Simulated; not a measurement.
**Cost against accuracy in the optics of CsSnBr3**

How far do the settings move the optical read-outs of CsSnBr3?

Method: DFT, PBE, plane-wave PAW, default files, scalar-relativistic, independent-particle optical response without local fields, in the unnamed code.

## Step 1: Set-up

Symmetry: Pm-3m, No. 221, cubic system. The conventional cell has a = 5.839 Å, b = 5.839 Å, c = 5.839 Å, α = 90.00°, β = 90.00°, γ = 90.00°. Cs has 12 Br at 4.13 Å nearest. Nearest to Sn lie 6 Br at 2.92 Å. Br has 2 Sn at 2.92 Å and 4 Cs at 4.13 Å nearest. Farther neighbours and most contacts between anions are not listed.

As a file:

```cif
data_structure
_symmetry_space_group_name_H-M 'P 1'
_symmetry_Int_Tables_number 1
_cell_length_a 5.8390
_cell_length_b 5.8390
_cell_length_c 5.8390
_cell_angle_alpha 90.000
_cell_angle_beta 90.000
_cell_angle_gamma 90.000
_cell_volume 199.07
loop_
_atom_site_label
_atom_site_type_symbol
_atom_site_fract_x
_atom_site_fract_y
_atom_site_fract_z
_atom_site_occupancy
Cs1 Cs 0.00000 0.00000 0.00000 1
Sn2 Sn 0.50000 0.50000 0.50000 1
Br3 Br 0.00000 0.50000 0.50000 1
Br4 Br 0.50000 0.50000 0.00000 1
Br5 Br 0.50000 0.00000 0.50000 1
```

## Step 2: Spectrum

With the density converged, the vertical transitions are summed over the zone.

Input file input.yaml:

```yaml
crystal:
  lattice:
    - [5.83900561, 0.0, 0.0]
    - [0.0, 5.83900561, 0.0]
    - [0.0, 0.0, 5.83900561]
  atoms:
    - { symbol: Cs, position: [0.0, 0.0, 0.0] }
    - { symbol: Sn, position: [0.5, 0.5, 0.5] }
    - { symbol: Br, position: [0.0, 0.5, 0.5] }
    - { symbol: Br, position: [0.5, 0.5, 0.0] }
    - { symbol: Br, position: [0.5, 0.0, 0.5] }
kpoints:
  mp_grid: { grid: [4, 4, 4] }
scf:
  occupations: { method: fixed }
hamiltonian:
  xc: pbe
  pseudopotentials: { kind: paw }
output:
  optics:
    e_range: [0, 30]
    de: 0.05
    sigma: 0.1
    nscf_kmesh: { grid: [4, 4, 4] }
    bands: auto
```

Command:

```sh
$ dft run input.yaml --threads 2 --pin off --max-ram 5120MiB --backend cpu --events-out ev --progress --plain --runs-dir out
```

Numbers of over 12 decimals in the logs are rounded to 6 here.

The log of the run:

```text
[...]
Crystal: 5 atoms, lattice volume = 199.075 Å³
Basis set: ecut = 420 eV, 3887 PW (Γ)
Bands: 27, of which v1, the nominal top of the filled ones, is band 22 counted from 1 (21 counted from 0)
[...]
Space group: Pm-3m (ITA 221), of the structure as read, at distance tolerance 5.8e-5 Å
k-points: 10 of 64
[...]
preconditioner: auto → Resta (q_TF=auto, 2.121 Å⁻¹)  ε∞=3.7  [insulator: Δε(μ)=0.518 eV  Ē_g=8.236 eV  n_scr=26 (ndim 8)  ℏωp=13.4 eV  f_vac=0.047  ε∞_Penn≈3.7]
[...]
SCF 1 converged in 9 iterations: F = -20050.675788 eV  dr2 = 3.19e-12
[...]
SCF converged after 9 iterations
Free energy (F): -20050.675788 eV
[...]
Fermi energy:    4.542357 eV
[...]
(head of the table of spectra)
# eps_inf(xx yy zz) = 7.297132 7.297132 7.297132
# eps_inf_bands = all
# eps_inf_summed_bands(xx yy zz) = 7.278860 7.278860 7.278860
# eps_inf_completed(xx yy zz) = 7.297132 7.297132 7.297132
# k_sum = mesh_cells
# eps2_relative_error = 0.0038
# eps_inf_relative_error = 0.0097
# f_sum_n_eff(xx yy zz) = 38.596143 38.596143 38.596143 of n_electrons = 44.000000
# f_sum_n_eff_momentum_only(xx yy zz) = 34.136064 34.136064 34.136064
# n_bands = 113
# n_bands_set_by = photon_energy
# valid_up_to_ev = 27.476472
# evaluated_top_ev = 52.650000
# all_electron_strengths = true
# band_completion = completed
# lanczos_steps = 6
# wanted_up_to_ev = 22.694401
# change_inside_cells = 0.0004 (estimated)
```

The job ended after 34 s (2 threads of Arm Neoverse V2, shared host; peak memory 1 GiB).

Numbers from this step:

| Item | Value |
| --- | --- |
| electronic dielectric constant ε∞, mean over x, y and z (by symmetry where fewer were run) | 7.297 |
| absorption onset, first axis (α over 10⁴ cm⁻¹, or the direct gap if that lies higher) | 0.5849 eV |
| main peak of Im epsilon, first axis | 2.075 eV |
| centre of weight of the strongest loss peak in the window | 18.97 eV |
| photocurrent from vertical transitions in a film 500 nm thick on a perfect mirror (two passes), AM1.5G, no front reflection, all carriers collected | 62.91 mA/cm² |
| least direct gap on the mesh | 0.4967 eV |
| bands summed | 113 |
| spectra valid up to | 27.48 eV |
| program's estimate of the k-sum error in Im epsilon | 0.38 % |
| electrons in the f-sum | 38.60 |

The Im ε, any direction has structure finer than the step of the table below, so its rows give means over 1 eV, whole bins alone (the curve runs from 0 to 25.8 eV). Peaks (eV: height): 2.0: 5.86, 4.3: 4.05, 7.2: 4.71, 9.7: 3.52, 13.6: 3.25, 14.2: 3.33.

The Im ε, any direction by photon energy; means over each step:

photon energy (eV), Im ε, any direction and a bar:
```
        1       1.90 ###########
        2       4.70 ##############################
        3       4.69 ##############################
        4       3.33 #####################
        5       2.49 ###############
        6       2.07 #############
        7       3.44 ######################
        8       2.68 #################
        9       2.16 #############
       10       2.81 #################
       11       1.84 ###########
       12       1.43 ########
       13       2.06 ############
       14       2.69 #################
       15       1.14 ######
       16       0.94 #####
       17       0.70 ###
       18       0.50 ##
       19       0.44 ##
       20       0.36 #
       21       0.31 #
       22       0.24 
       23       0.23 
       24       0.21 
       25       0.18
```

## Step 3: Settings drawn wide

Against step 2, at the same geometry, the cutoff changes.

A run with unusual but legal settings.

input.yaml: that of step 2 with these lines changed.

```diff
@@ -25 +25,3 @@
     bands: auto
+basis:
+  ecutwfc: "44.1 Ry"
```

A higher cutoff as a rule lowers the total energy; the question is whether the property still moves.

The log of the run:

```text
[...]
Crystal: 5 atoms, lattice volume = 199.075 Å³
Basis set: ecut = 600.011067 eV, 6667 PW (Γ)
Bands: 27, of which v1, the nominal top of the filled ones, is band 22 counted from 1 (21 counted from 0)
[...]
k-points: 10 of 64
[...]
SCF 1 converged in 9 iterations: F = -20050.678999 eV  dr2 = 3.08e-12
[...]
SCF converged after 9 iterations
Free energy (F): -20050.678999 eV
[...]
Fermi energy:    4.542416 eV
[...]
(head of the table of spectra)
# eps_inf(xx yy zz) = 7.297428 7.297428 7.297428
# eps_inf_bands = all
# eps_inf_summed_bands(xx yy zz) = 7.279167 7.279167 7.279167
# eps_inf_completed(xx yy zz) = 7.297428 7.297428 7.297428
# k_sum = mesh_cells
# eps2_relative_error = 0.0039
# eps_inf_relative_error = 0.0098
# f_sum_n_eff(xx yy zz) = 38.600287 38.600287 38.600287 of n_electrons = 44.000000
# f_sum_n_eff_momentum_only(xx yy zz) = 34.137826 34.137826 34.137826
# n_bands = 113
# n_bands_set_by = photon_energy
# valid_up_to_ev = 27.476237
# evaluated_top_ev = 52.650000
# all_electron_strengths = true
# band_completion = completed
# lanczos_steps = 7
# wanted_up_to_ev = 22.694401
# change_inside_cells = 0.0004 (estimated)
```

The job ended after 50 s (2 threads; peak memory 1.2 GiB).

This step gave:

- absorption onset, first axis (α over 10⁴ cm⁻¹, or the direct gap if that lies higher): 0.5848 eV
- least direct gap on the mesh: 0.4966 eV
- program's estimate of the k-sum error in Im epsilon: 0.39 %

The runs together. Table of Im ε by photon energy; read off at these points:

```
photon energy (eV)  base run  settings drawn wide
               0.0         0                    0
               1.0      1.94                 1.95
               2.0      5.64                 5.64
               3.0      4.60                 4.60
               4.0      3.01                 3.01
               4.3      4.05                 4.05
               5.0      2.31                 2.31
               6.0      1.81                 1.81
               7.0      3.67                 3.67
               7.2      4.71                 4.71
               8.0      2.57                 2.57
               9.0      2.16                 2.16
               9.6      3.36                 3.36
              10.0      2.98                 2.98
              11.0      1.67                 1.67
              12.0      1.42                 1.42
              13.0      2.38                 2.38
              14.0      2.28                 2.28
              14.2      3.28                 3.28
              15.0     0.908                0.908
              16.0     0.930                0.930
              17.0     0.642                0.642
              18.0     0.495                0.495
              19.0     0.456                0.456
              20.0     0.344                0.344
              21.0     0.274                0.274
              22.0     0.229                0.229
              23.0     0.235                0.235
              24.0     0.209                0.209
              25.0     0.179                    -
```

ε∞ stays at 7.30, the least direct gap stays at 0.497 eV, the onset stays at 0.585 eV and the main peak stays at 2.07 eV, at 1.5 times the base run's time.

## Step 4: Settings drawn wide

A setting or two is moved away from the usual value to see whether the spectrum cares.

input.yaml: that of step 3 with these lines changed.

```diff
@@ -17,3 +17,3 @@
   xc: pbe
-  pseudopotentials: { kind: paw }
+  pseudopotentials: { kind: paw, source: jth }
 output:
@@ -25,3 +25 @@
     bands: auto
-basis:
-  ecutwfc: "44.1 Ry"
```

The log of the run:

```text
Warning: <dir> the checks of this Cs dataset prove no rule for summing its radial tables, as where they were carried onto another mesh than they were made on, and Gregory's rule is taken, under which a leading mesh point left out moves its sums only by what lay on the interval it spanned. That does not make them correct, and they differ from Quantum ESPRESSO's on this file; a re-export a fraction of a mesh step off can move them. hamiltonian.pseudopotentials.radial_quadrature: simpson_from_first_knot sums it by `pw.x`'s rule; on a PAW file no value gives `pw.x`'s numbers. What more to know: hamiltonian.pseudopotentials.radial_quadrature, in the input reference
Warning: <dir> the checks of this Sn dataset prove no rule for summing its radial tables, as where they were carried onto another mesh than they were made on, and Gregory's rule is taken, under which a leading mesh point left out moves its sums only by what lay on the interval it spanned. That does not make them correct, and they differ from Quantum ESPRESSO's on this file; a re-export a fraction of a mesh step off can move them. hamiltonian.pseudopotentials.radial_quadrature: simpson_from_first_knot sums it by `pw.x`'s rule; on a PAW file no value gives `pw.x`'s numbers. What more to know: hamiltonian.pseudopotentials.radial_quadrature, in the input reference
Warning: <dir> the checks of this Br dataset prove no rule for summing its radial tables, as where they were carried onto another mesh than they were made on, and Gregory's rule is taken, under which a leading mesh point left out moves its sums only by what lay on the interval it spanned. That does not make them correct, and they differ from Quantum ESPRESSO's on this file; a re-export a fraction of a mesh step off can move them. hamiltonian.pseudopotentials.radial_quadrature: simpson_from_first_knot sums it by `pw.x`'s rule; on a PAW file no value gives `pw.x`'s numbers. What more to know: hamiltonian.pseudopotentials.radial_quadrature, in the input reference
Engine: dft, aarch64-unknown-linux-gnu
Pseudopotentials: kind: paw
Pseudopotential: Cs, paw, valence charge 9, recommended cutoff 1200 eV (normal), Cs.paw
Pseudopotential: Sn, paw, valence charge 14, recommended cutoff 6600 eV (normal), Sn.paw
Pseudopotential: Br, paw, valence charge 7, recommended cutoff 300 eV (normal), Br.paw
Functional definition: PBE
  parameter kappa = 0.804
  parameter beta = 0.066725
  exchange = pbe_x(kappa = kappa, mu = beta*pi^2/3)
  correlation = pbe_c(beta = beta)
Error: memory limit exceeded: the `scf loop` phase needs 8.03 GiB against the run's memory maximum of 5.00 GiB; largest carriers: iteration grids 1.80 GiB, density mixer 1.38 GiB, ion tables 1.20 GiB, wavefunctions 0.98 GiB, plane-wave basis 0.45 GiB; a spill directory would not be enough: with 10 of 10 wavefunction blocks spilled the largest phase would still need 6.96 GiB
with nothing else changed it takes a maximum of at least 8.03 GiB, with nothing to spare, and 8.84 GiB leaves up to a tenth: --max-ram 8.84GiB where that set the maximum, else more of the term that did, and with no share typed, where 8.84 GiB is over 0.88 of the host's memory or its container's limit, a share of 0.88 or more that holds the maximum too (--max-ram-frac F), where one does; The budget is ten elevenths of [...]
```

Wall time 15 s (2 threads); peak memory 1.2 GiB.

The run ended with an error.

The program's message: “Error: memory limit exceeded: the `scf loop` phase needs 8.03 GiB against the run's memory maximum of 5.00 GiB; largest carriers: iteration grids 1.80 GiB, density mixer 1.38 GiB, ion tables 1.20 GiB, …”

## Step 5: Results

```
electronic dielectric constant ε∞, mean over x, y and z (by symmetry where fewer were run) (independent particles)                                  : 7.30
absorption onset, first axis (α over 10⁴ cm⁻¹, or the direct gap if that lies higher)                                                               : 0.585 eV
main peak of Im epsilon, first axis                                                                                                                 : 2.07 eV
centre of weight of the strongest loss peak in the window, first axis                                                                               : 19.0 eV
photocurrent from vertical transitions in a film 500 nm thick on a perfect mirror (two passes), AM1.5G, no front reflection, all carriers collected : 62.9 mA/cm²
```

**Reading.** ε∞ changes by under 1 % in “settings drawn wide”. The absorption coefficient passes 10⁴ cm⁻¹ at 0.58 eV, in the infrared, so it absorbs across the visible. Excitons and phonon-assisted transitions are missing, and so are local fields; PBE gaps are as a rule too small, which pulls the onset down and ε∞ up. In the base run ε includes the program's bounded estimate of what the bands above those summed add. Spin-orbit coupling is left out although heavy atoms are present. Besides steps told in other documents, this task had 1 step that the program refused or didn't finish; those not told in a step above aren't shown.

[Logs are printed without paths, hosts, clocks, repeated set-up lines and the standing remarks that a program may print on its own settings, such as how far it seeks lower states.]

[Hosts, paths, dates, database ids (printed as entryN), source tags and the programs' standing remarks are cut or masked in the printed files.]
